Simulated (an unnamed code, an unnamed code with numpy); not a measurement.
## ZrO2 (Cubic zirconia): Seebeck coefficient, 900 K against p-type doping, fitted and tested on a withheld row

The database entry behind the starting cell differs from later determinations by our own check (about 0.5 % short), so it need not match the best structure at ambient conditions.

System: ZrO2 (Cubic zirconia), 1 Zr and 2 O in the cell, space group Fm-3m. Cell as run: a = 3.581, b = 3.581, c = 3.581 Å, angles 60.0, 60.0, 60.0°, 3 atoms. From the study “Carriers in ZrO2 (Cubic zirconia)”.

Method: DFT PBEsol, scalar-relativistic, plane waves, PAW; PAW set soft_1 (unnamed code). Settings shared by all rows: cutoff 600 eV. Semilocal functionals usually give gaps that are too small, and light masses that are too light along with them. Spin–orbit coupling is left out, which can shift and split bands of the heavier elements.

Boltzmann transport in rigid bands with a constant relaxation time, without phonon drag. Mean of the diagonal.

Computed values, one withheld:

```
p-type doping (cm⁻³)  Seebeck coefficient, 900 K (μV/K)
            1.000e17                              978.8
            1.000e18                              780.4
            3.000e18                              685.7
            1.000e19                              582.1
            3.000e19                              487.7
            1.000e20                              385.0
            3.000e20                                  ?
            1.000e21                              199.3
```

What Seebeck coefficient, 900 K should the row at p-type doping = 3.000e20 cm⁻³ hold? Fit a suitable law to the other rows.

**Law.** For a non-degenerate semiconductor the Seebeck coefficient moves by (k/e) ln 10 = 198 μV/K for each decade of carriers, a straight line in log10 n. Only rows with |S| over 200 μV/K (a picked bound, near the onset of degeneracy) and past any maximum of |S| are used. In symbols, S = c0 + c1 log10 n, with Seebeck coefficient, 900 K in μV/K.

**Fit.** Least squares on 6 rows: the means are 18.659 for log10 n and 649.95 for the value; the sums about the means are Sxx = 5.80337 and Sxy = -1149.19. So c1 = Sxy/Sxx = -198.021 and c0 = 649.95 − c1 × 18.659 = 4344.83.

```
p-type doping (cm⁻³)  log10 n  computed     fit  computed − fit
            1.000e17       17     978.8  978.47            0.33
            1.000e18       18     780.4  780.45           -0.05
            3.000e18   18.477     685.7  686.00           -0.30
            1.000e19       19     582.1  582.43           -0.33
            3.000e19   19.477     487.7  487.97           -0.27
            1.000e20       20     385.0  384.41            0.59
```

The slope is -198 μV/K a decade, 100 % of the non-degenerate 198.

**Prediction.** At p-type doping = 3.000e20 cm⁻³, log10 n = 20.477, so the law predicts 289.95 μV/K. The computed value is 293.3 μV/K, 3.35 above the prediction (1.2 % of it). The row lies beyond the fitted rows, so this is an extrapolation. The miss is 9.6 times the rms residual of the fit, 0.35.

Wall times in the study that this comes from, which may hold more runs than are used here (unnamed code, PBEsol, ZrO2, 3 atoms, k-mesh 6×6×6, cutoff 600 eV), all on 8 threads of Arm Neoverse V1, shared host:

| run | dense mesh | runs | wall time |
| --- | --- | --- | --- |
| SCF | – | 1 | 0.9 s |
| cell relaxation | – | 2 | 0.71 to 1.1 s each |
| SCF, dense-mesh levels and bands, from a saved state | 18×18×18 | 1 | 1.4 s |
| SCF and states at listed k-points, from a saved state | – | 3 | 0.58 to 1.6 s each |

Each time is that of one step. Some steps read the files of earlier runs, which need not all be listed here.

[Launcher and loader lines and one remark on files are left out of these logs.]

[Logs are printed without paths, hosts, clocks, repeated set-up lines and the standing remarks that a program may print on its own settings, such as how far it seeks lower states.]

[Hosts, paths, dates, database ids (printed as entryN), source tags and the programs' standing remarks are cut or masked in the printed files.]
